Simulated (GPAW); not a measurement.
# Cost against accuracy in the optics of CdTe

Settings are changed, step by step, from a base run on CdTe. The cell comes from an older database entry, whose edges can differ from later determinations, mostly by under a per cent.

Method: DFT, LDA, plane-wave PAW (GPAW data sets), scalar-relativistic, RPA, optical limit, in GPAW 26.7.0.

Most raw output is cut from this account.

The database entry behind the starting cell differs from later determinations by our own check (an axis about 1.1 % short against later determinations), so it need not match the best structure at ambient conditions.

## (1) The starting structure

The structure is cubic, space group F-43m (No. 216). The conventional cell has a = 6.410 Å, b = 6.410 Å, c = 6.410 Å, α = 90.00°, β = 90.00°, γ = 90.00°. Nearest to Te lie 4 Cd at 2.78 Å. Nearest to Cd lie 4 Te at 2.78 Å. Farther neighbours and most contacts between anions are not listed.

## (2) Ground state

The self-consistent density comes first; it also tells whether there is a gap, which decides the occupations and the need for a Drude term.

This step: DFT, LDA, plane-wave PAW (GPAW data sets), scalar-relativistic, ground state (GPAW 26.7.0).

Input file gs.py:

```python
from ase import Atoms
from ase.dft.bandgap import bandgap
from gpaw import GPAW, PW, FermiDirac

atoms = Atoms(['Te', 'Cd'],
              cell=[[0.000000000000, 3.205000000000, 3.205000000000],
                    [3.205000000000, 0.000000000000, 3.205000000000],
                    [3.205000000000, 3.205000000000, 0.000000000000]],
              scaled_positions=[[0.750000000000, 0.750000000000, 0.750000000000],
                                [0.000000000000, 0.000000000000, 0.000000000000]],
              pbc=[True, True, True])
atoms.calc = GPAW(mode=PW(500), xc='LDA', kpts={'size': (6, 6, 6), 'gamma': True},
                  occupations=FermiDirac(0.05), maxiter=150, txt='gs.txt')
print('energy (eV)', atoms.get_potential_energy())
print('Fermi level (eV)', atoms.calc.get_fermi_level())
print('valence electrons', atoms.calc.get_number_of_electrons())
print('gap (eV)', bandgap(atoms.calc, output=None)[0])
print('direct gap (eV)', bandgap(atoms.calc, direct=True, output=None)[0])
atoms.calc.write('gs.gpw')
```

Command:

```bash
$ OMP_NUM_THREADS=1 python gs.py
```

It took 6.8 s on 1 thread of Arm Neoverse V1, shared host; peak memory 0.13 GiB.

Numbers from this step:

* energy: -6.328 eV
* Fermi energy: 4.109 eV
* gap on the k-mesh: 0.6095 eV
* direct gap on the mesh: 0.6095 eV
* electrons: 18

There is a gap, 0.61 eV on this mesh (points off the mesh can give less), so no carriers' term is needed.

## (3) Bands for the response

At the fixed density, many empty bands are solved on the mesh of the response, since the spectrum sums over them.

This step: DFT, LDA, plane-wave PAW (GPAW data sets), scalar-relativistic, bands at fixed density (GPAW 26.7.0).

Input file nscf.py:

```python
from ase.dft.bandgap import bandgap
from gpaw import GPAW, FermiDirac

calc = GPAW('gs.gpw').fixed_density(kpts={'size': (9, 9, 9), 'gamma': True}, nbands=64, convergence={'bands': 58},
                                    occupations=FermiDirac(0.001), txt='nscf.txt')
print('gap (eV)', bandgap(calc, output=None)[0])
print('direct gap (eV)', bandgap(calc, direct=True, output=None)[0])
print('top band over the Fermi level (eV)', min(calc.get_eigenvalues(kpt=k)[57] for k in range(len(calc.get_ibz_k_points()))) - calc.get_fermi_level())
calc.write('full.gpw', mode='all')
```

Command:

```bash
$ OMP_NUM_THREADS=1 python nscf.py
```

Elapsed: 1.8 min, on 1 thread; peak memory 0.21 GiB.

## (4) Dielectric function, RPA

Local fields let the induced charge screen the field inside the cell, which as a rule lowers ε, most along directions where the density is uneven.

This step: DFT, LDA, plane-wave PAW (GPAW data sets), scalar-relativistic, RPA, optical limit (GPAW 26.7.0).

Input file df.py:

```python
from gpaw.response.df import DielectricFunction

df = DielectricFunction('full.gpw', frequencies={'type': 'nonlinear', 'domega0': 0.03, 'omega2': 8},
                        ecut=50,
                        eta=0.15,
                        nbands=58,
                        txt='df.txt')
for direction in ['x']:
    df.get_dielectric_function(xc='RPA', direction=direction, filename=f'df_{direction}.csv')
```

Command:

```bash
$ OMP_NUM_THREADS=1 python df.py
```

Run time: 13 s. Hardware: 1 thread; peak memory 0.3 GiB.

Numbers from this step:

```
electronic dielectric constant ε∞, mean over x, y and z (by symmetry where fewer were run) : 11.17
```

The Im ε, E ∥ x has structure finer than the step of the table below, so its rows give means over 0.5 eV, whole bins alone (the curve runs from 0 to 14.0 eV). Peaks (eV: height): 0.62: 6.02, 1.59: 4.49, 2.47: 7.00, 3.30: 8.04, 4.29: 12.7, 5.08: 9.10.

Sum at mesh points, not converged in k; values under the direct gap are tails of Lorentzian lines. Table of Im ε, E ∥ x by photon energy; means over each step:

photon energy (eV), Im ε, E ∥ x and a bar:
```
      0.5        3.5 #########
      1.0        1.5 ###
      1.5        3.0 #######
      2.0        3.7 ##########
      2.5        6.3 ##################
      3.0        7.0 ####################
      3.5        6.6 ###################
      4.0        8.1 #######################
      4.5       10.3 ##############################
      5.0        8.5 ########################
      5.5        6.8 ###################
      6.0        5.5 ###############
      6.5        4.9 #############
      7.0        3.6 #########
      7.5        3.1 ########
      8.0        2.2 #####
      8.5        1.7 ###
      9.0        1.5 ###
      9.5        1.3 ##
     10.0        1.1 ##
     10.5        0.9 #
     11.0        0.9 #
     11.5        1.0 #
     12.0        0.7 
     12.5        0.6 
     13.0        0.7 
     13.5        0.7
```

## (5) Scissors of 0.4 eV

The gap is opened by hand; the transitions move up and the static response falls.

df.py: that of step 4 with these lines changed.

```diff
@@ -6,2 +6,3 @@
                         nbands=58,
+                        eshift=0.4,
                         txt='df.txt')
```

Command:

```bash
$ OMP_NUM_THREADS=1 python df.py
```

Elapsed: 13 s, on 1 thread; peak memory 0.3 GiB.

Numbers from this step:

| Property | Result |
| --- | --- |
| electronic dielectric constant ε∞, mean over x, y and z (by symmetry where fewer were run) | 9.385 |

The Im ε has structure finer than the step of the table below, so its rows give means over 0.5 eV, whole bins alone (the curve runs from 0 to 14.0 eV). Peaks (eV: height): base run 0.62: 6.02, 1.59: 4.49, 2.47: 7.00, 3.30: 8.04, 4.29: 12.7, 5.08: 9.10; scissors of 0.4 eV 1.01: 6.18, 1.99: 4.55, 2.86: 7.03, 3.68: 8.06, 4.70: 12.7, 5.47: 9.13.

The runs together. The Im ε by photon energy; means over each step:

| photon energy (eV) | base run | scissors of 0.4 eV |
| --- | --- | --- |
| 0.5 | 3.51 | 0.623 |
| 1.0 | 1.53 | 3.92 |
| 1.5 | 3.00 | 1.35 |
| 2.0 | 3.74 | 3.22 |
| 2.5 | 6.34 | 4.64 |
| 3.0 | 6.99 | 6.24 |
| 3.5 | 6.62 | 7.37 |
| 4.0 | 8.07 | 6.18 |
| 4.5 | 10.3 | 9.50 |
| 5.0 | 8.48 | 9.28 |
| 5.5 | 6.81 | 8.71 |
| 6.0 | 5.51 | 6.22 |
| 6.5 | 4.90 | 5.53 |
| 7.0 | 3.65 | 4.73 |
| 7.5 | 3.10 | 3.47 |
| 8.0 | 2.24 | 2.94 |
| 8.5 | 1.68 | 2.15 |
| 9.0 | 1.47 | 1.61 |
| 9.5 | 1.28 | 1.47 |
| 10.0 | 1.14 | 1.25 |
| 10.5 | 0.900 | 1.09 |
| 11.0 | 0.923 | 0.904 |
| 11.5 | 0.959 | 0.954 |
| 12.0 | 0.668 | 0.925 |
| 12.5 | 0.648 | 0.646 |
| 13.0 | 0.743 | 0.664 |
| 13.5 | 0.651 | 0.746 |

ε∞ goes from 11.2 to 9.39, at about the same cost with the bands' step included (this step alone took 13 s, against 13 s).

## (6) Scissors of 0.8 eV

df.py: that of step 5 with these lines changed.

```diff
@@ -6,3 +6,3 @@
                         nbands=58,
-                        eshift=0.4,
+                        eshift=0.8,
                         txt='df.txt')
```

Command:

```bash
$ OMP_NUM_THREADS=1 python df.py
```

It took 13 s on 1 thread; peak memory 0.3 GiB.

Read-outs, printed or worked out from the files:

```
electronic dielectric constant ε∞, mean over x, y and z (by symmetry where fewer were run) : 8.319
main peak of Im epsilon, first axis                                                        : 5.089 eV
```

The Im ε has structure finer than the step of the table below, so its rows give means over 0.5 eV, whole bins alone (the curve runs from 0 to 14.0 eV). Peaks (eV: height): base run 0.62: 6.02, 1.59: 4.49, 2.47: 7.00, 3.30: 8.04, 4.29: 12.7, 5.08: 9.10; scissors of 0.8 eV 1.42: 6.17, 2.39: 4.52, 3.26: 7.05, 4.11: 8.07, 5.08: 12.8, 5.87: 9.17.

The runs together. Table of Im ε by photon energy; means over each step:

| photon energy (eV) | base run | scissors of 0.8 eV |
| --- | --- | --- |
| 0.5 | 3.51 | 0.190 |
| 1.0 | 1.53 | 1.08 |
| 1.5 | 3.00 | 3.83 |
| 2.0 | 3.74 | 1.51 |
| 2.5 | 6.34 | 3.25 |
| 3.0 | 6.99 | 5.55 |
| 3.5 | 6.62 | 6.21 |
| 4.0 | 8.07 | 7.50 |
| 4.5 | 10.3 | 5.95 |
| 5.0 | 8.48 | 10.8 |
| 5.5 | 6.81 | 8.52 |
| 6.0 | 5.51 | 8.70 |
| 6.5 | 4.90 | 5.76 |
| 7.0 | 3.65 | 5.45 |
| 7.5 | 3.10 | 4.54 |
| 8.0 | 2.24 | 3.41 |
| 8.5 | 1.68 | 2.74 |
| 9.0 | 1.47 | 2.03 |
| 9.5 | 1.28 | 1.57 |
| 10.0 | 1.14 | 1.44 |
| 10.5 | 0.900 | 1.24 |
| 11.0 | 0.923 | 1.04 |
| 11.5 | 0.959 | 0.915 |
| 12.0 | 0.668 | 0.979 |
| 12.5 | 0.648 | 0.874 |
| 13.0 | 0.743 | 0.643 |
| 13.5 | 0.651 | 0.685 |

ε∞ goes from 11.2 to 8.32, at about the same cost with the bands' step included (this step alone took 13 s, against 13 s).

## (7) Scissors of 1.2 eV

A scissors shift moves all empty bands up rigidly, as a cheap stand-in for the quasiparticle correction.

df.py: that of step 6 with these lines changed.

```diff
@@ -6,3 +6,3 @@
                         nbands=58,
-                        eshift=0.8,
+                        eshift=1.2,
                         txt='df.txt')
```

Command:

```bash
$ OMP_NUM_THREADS=1 python df.py
```

The job ended after 13 s (1 thread; peak memory 0.3 GiB).

This step gave:

| Property | Result |
| --- | --- |
| electronic dielectric constant ε∞, mean over x, y and z (by symmetry where fewer were run) | 7.569 |
| main peak of Im epsilon, first axis | 5.487 eV |

The Im ε has structure finer than the step of the table below, so its rows give means over 0.25 eV, whole bins alone (the curve runs from 0 to 14.0 eV). Peaks (eV: height): base run 0.619: 6.02, 1.591: 4.49, 2.470: 7.00, 3.302: 8.04, 4.290: 12.7, 5.077: 9.10; scissors of 1.2 eV 1.804: 6.18, 2.780: 4.60, 3.679: 7.02, 4.516: 8.09, 5.466: 12.8, 6.282: 9.19.

The runs together. The Im ε by photon energy; means over each step:

| photon energy (eV) | base run | scissors of 1.2 eV |
| --- | --- | --- |
| 0.25 | 0.866 | 0.0429 |
| 0.50 | 3.99 | 0.0927 |
| 0.75 | 3.65 | 0.161 |
| 1.00 | 1.25 | 0.276 |
| 1.25 | 1.36 | 0.531 |
| 1.50 | 3.52 | 1.43 |
| 1.75 | 2.89 | 4.88 |
| 2.00 | 3.21 | 2.96 |
| 2.25 | 6.46 | 1.25 |
| 2.50 | 6.52 | 1.67 |
| 2.75 | 5.87 | 3.92 |
| 3.00 | 7.10 | 2.65 |
| 3.25 | 7.72 | 3.93 |
| 3.50 | 6.33 | 6.76 |
| 3.75 | 5.76 | 6.31 |
| 4.00 | 7.62 | 6.15 |
| 4.25 | 12.0 | 7.33 |
| 4.50 | 10.4 | 7.71 |
| 4.75 | 7.62 | 6.20 |
| 5.00 | 8.68 | 5.77 |
| 5.25 | 8.71 | 8.66 |
| 5.50 | 6.69 | 12.4 |
| 5.75 | 5.41 | 9.69 |
| 6.00 | 5.54 | 7.72 |
| 6.25 | 5.44 | 8.96 |
| 6.50 | 4.77 | 8.56 |
| 6.75 | 4.53 | 6.27 |
| 7.00 | 3.53 | 5.49 |
| 7.25 | 3.30 | 5.63 |
| 7.50 | 3.21 | 5.39 |
| 7.75 | 2.50 | 4.82 |
| 8.00 | 2.28 | 4.42 |
| 8.25 | 1.91 | 3.47 |
| 8.50 | 1.68 | 3.42 |
| 8.75 | 1.48 | 3.12 |
| 9.00 | 1.48 | 2.50 |
| 9.25 | 1.41 | 2.26 |
| 9.50 | 1.26 | 1.91 |
| 9.75 | 1.21 | 1.67 |
| 10.00 | 1.19 | 1.52 |
| 10.25 | 0.945 | 1.50 |
| 10.50 | 0.908 | 1.42 |
| 10.75 | 0.886 | 1.28 |
| 11.00 | 0.925 | 1.24 |
| 11.25 | 0.976 | 1.18 |
| 11.50 | 0.977 | 0.939 |
| 11.75 | 0.829 | 0.931 |
| 12.00 | 0.645 | 0.911 |
| 12.25 | 0.628 | 0.953 |
| 12.50 | 0.649 | 1.01 |
| 12.75 | 0.677 | 0.984 |
| 13.00 | 0.761 | 0.808 |
| 13.25 | 0.713 | 0.643 |
| 13.50 | 0.652 | 0.655 |
| 13.75 | 0.596 | 0.661 |

ε∞ goes from 11.2 to 7.57, at about the same cost with the bands' step included (this step alone took 13 s, against 13 s).

## (8) Scissors of 1.6 eV

df.py: that of step 7 with these lines changed.

```diff
@@ -6,3 +6,3 @@
                         nbands=58,
-                        eshift=1.2,
+                        eshift=1.6,
                         txt='df.txt')
```

Command:

```bash
$ OMP_NUM_THREADS=1 python df.py
```

Elapsed: 13 s, on 1 thread; peak memory 0.3 GiB.

Read-outs, printed or worked out from the files:

```
electronic dielectric constant ε∞, mean over x, y and z (by symmetry where fewer were run) : 6.999
main peak of Im epsilon, first axis                                                        : 5.888 eV
```

The Im ε has structure finer than the step of the table below, so its rows give means over 0.5 eV, whole bins alone (the curve runs from 0 to 14.0 eV). Peaks (eV: height): base run 0.62: 6.02, 1.59: 4.49, 2.47: 7.00, 3.30: 8.04, 4.29: 12.7, 5.08: 9.10; scissors of 1.6 eV 2.21: 6.20, 3.18: 4.61, 4.07: 7.05, 4.89: 8.12, 5.87: 12.8, 6.66: 9.22.

The runs together. The Im ε by photon energy; means over each step:

| photon energy (eV) | base run | scissors of 1.6 eV |
| --- | --- | --- |
| 0.5 | 3.51 | 0.0580 |
| 1.0 | 1.53 | 0.147 |
| 1.5 | 3.00 | 0.396 |
| 2.0 | 3.74 | 2.92 |
| 2.5 | 6.34 | 2.34 |
| 3.0 | 6.99 | 2.67 |
| 3.5 | 6.62 | 3.19 |
| 4.0 | 8.07 | 6.57 |
| 4.5 | 10.3 | 6.66 |
| 5.0 | 8.48 | 7.04 |
| 5.5 | 6.81 | 6.99 |
| 6.0 | 5.51 | 11.2 |
| 6.5 | 4.90 | 8.30 |
| 7.0 | 3.65 | 7.63 |
| 7.5 | 3.10 | 5.57 |
| 8.0 | 2.24 | 5.16 |
| 8.5 | 1.68 | 4.04 |
| 9.0 | 1.47 | 3.32 |
| 9.5 | 1.28 | 2.43 |
| 10.0 | 1.14 | 1.83 |
| 10.5 | 0.900 | 1.52 |
| 11.0 | 0.923 | 1.37 |
| 11.5 | 0.959 | 1.23 |
| 12.0 | 0.668 | 0.949 |
| 12.5 | 0.648 | 0.935 |
| 13.0 | 0.743 | 1.01 |
| 13.5 | 0.651 | 0.747 |

ε∞ goes from 11.2 to 7.00, at about the same cost with the bands' step included (this step alone took 13 s, against 13 s).

## (9) Scissors of 2 eV

df.py: that of step 8 with these lines changed.

```diff
@@ -6,3 +6,3 @@
                         nbands=58,
-                        eshift=1.6,
+                        eshift=2.0,
                         txt='df.txt')
```

Command:

```bash
$ OMP_NUM_THREADS=1 python df.py
```

The job ended after 13 s (1 thread; peak memory 0.3 GiB).

Numbers from this step:

```
electronic dielectric constant ε∞, mean over x, y and z (by symmetry where fewer were run) : 6.538
main peak of Im epsilon, first axis                                                        : 6.293 eV
```

The Im ε has structure finer than the step of the table below, so its rows give means over 0.5 eV, whole bins alone (the curve runs from 0 to 14.0 eV). Peaks (eV: height): base run 0.62: 6.02, 1.59: 4.49, 2.47: 7.00, 3.30: 8.04, 4.29: 12.7, 5.08: 9.10; scissors of 2 eV 2.62: 6.13, 3.59: 4.54, 4.47: 7.05, 5.32: 8.09, 6.28: 12.8, 7.10: 9.22.

The runs together. The Im ε by photon energy; means over each step:

| photon energy (eV) | base run | scissors of 2 eV |
| --- | --- | --- |
| 0.5 | 3.51 | 0.0395 |
| 1.0 | 1.53 | 0.0916 |
| 1.5 | 3.00 | 0.189 |
| 2.0 | 3.74 | 0.535 |
| 2.5 | 6.34 | 3.70 |
| 3.0 | 6.99 | 1.66 |
| 3.5 | 6.62 | 3.09 |
| 4.0 | 8.07 | 3.82 |
| 4.5 | 10.3 | 6.42 |
| 5.0 | 8.48 | 7.08 |
| 5.5 | 6.81 | 6.71 |
| 6.0 | 5.51 | 8.16 |
| 6.5 | 4.90 | 10.4 |
| 7.0 | 3.65 | 8.59 |
| 7.5 | 3.10 | 6.93 |
| 8.0 | 2.24 | 5.61 |
| 8.5 | 1.68 | 5.01 |
| 9.0 | 1.47 | 3.76 |
| 9.5 | 1.28 | 3.20 |
| 10.0 | 1.14 | 2.32 |
| 10.5 | 0.900 | 1.74 |
| 11.0 | 0.923 | 1.52 |
| 11.5 | 0.959 | 1.33 |
| 12.0 | 0.668 | 1.19 |
| 12.5 | 0.648 | 0.934 |
| 13.0 | 0.743 | 0.958 |
| 13.5 | 0.651 | 0.996 |

ε∞ goes from 11.2 to 6.54, at about the same cost with the bands' step included (this step alone took 13 s, against 13 s).

## (10) Runs side by side

Times include the step that made the bands; memory is that of the last step alone.

Times are for 1 thread of Arm Neoverse V1, shared host. The runs compared:

| no. | run | electronic dielectric constant ε∞, mean over x, y and z (by symmetry where fewer were run) | time | memory (GiB) |
| --- | --- | --- | --- | --- |
| 1 | dielectric function, RPA | 11.17 | 2 min | 0.3 |
| 2 | scissors of 0.4 eV | 9.385 | 2 min | 0.3 |
| 3 | scissors of 0.8 eV | 8.319 | 2 min | 0.3 |
| 4 | scissors of 1.2 eV | 7.569 | 2 min | 0.3 |
| 5 | scissors of 1.6 eV | 6.999 | 2 min | 0.3 |
| 6 | scissors of 2 eV | 6.538 | 2 min | 0.3 |

## (11) Results

```json
{
 "electronic dielectric constant ε∞, mean over x, y and z (by symmetry where fewer were run) (RPA)": "11.2"
}
```

What this shows: ε∞ moves most in “scissors of 2 eV” (-41 %), “scissors of 1.6 eV” (-37 %) and “scissors of 1.2 eV” (-32 %). On the mesh the gap is 0.61 eV and the least direct gap 0.61 eV. Across the runs of step 10 the electronic dielectric constant ε∞, mean over x, y and z (by symmetry where fewer were run) runs from 6.54 (scissors of 2 eV) to 11.2 (dielectric function, RPA). Excitons and phonon-assisted transitions are missing; LDA gaps are as a rule too small, which pulls the onset down and ε∞ up. Spin-orbit coupling is left out although heavy atoms are present. In this version of GPAW the matrix elements of the optical limit are incomplete, which can lower ε − 1 by up to a tenth where first-row anions or d states rule, and shift it by more in d metals. In the base run the sum runs over mesh points 0.19 Å⁻¹ apart with no interpolation, so peaks are partly noise of the mesh; over so small a direct gap single mesh points weigh heavily, so ε∞, n and their changes from run to run can be far off.

[Machine, clock and banner lines and Python warnings are left out of the logs.]

[Logs are printed without paths, hosts, clocks, repeated set-up lines and the standing remarks that a program may print on its own settings, such as how far it seeks lower states.]

[Hosts, paths, dates, database ids (printed as entryN), source tags and the programs' standing remarks are cut or masked in the printed files.]
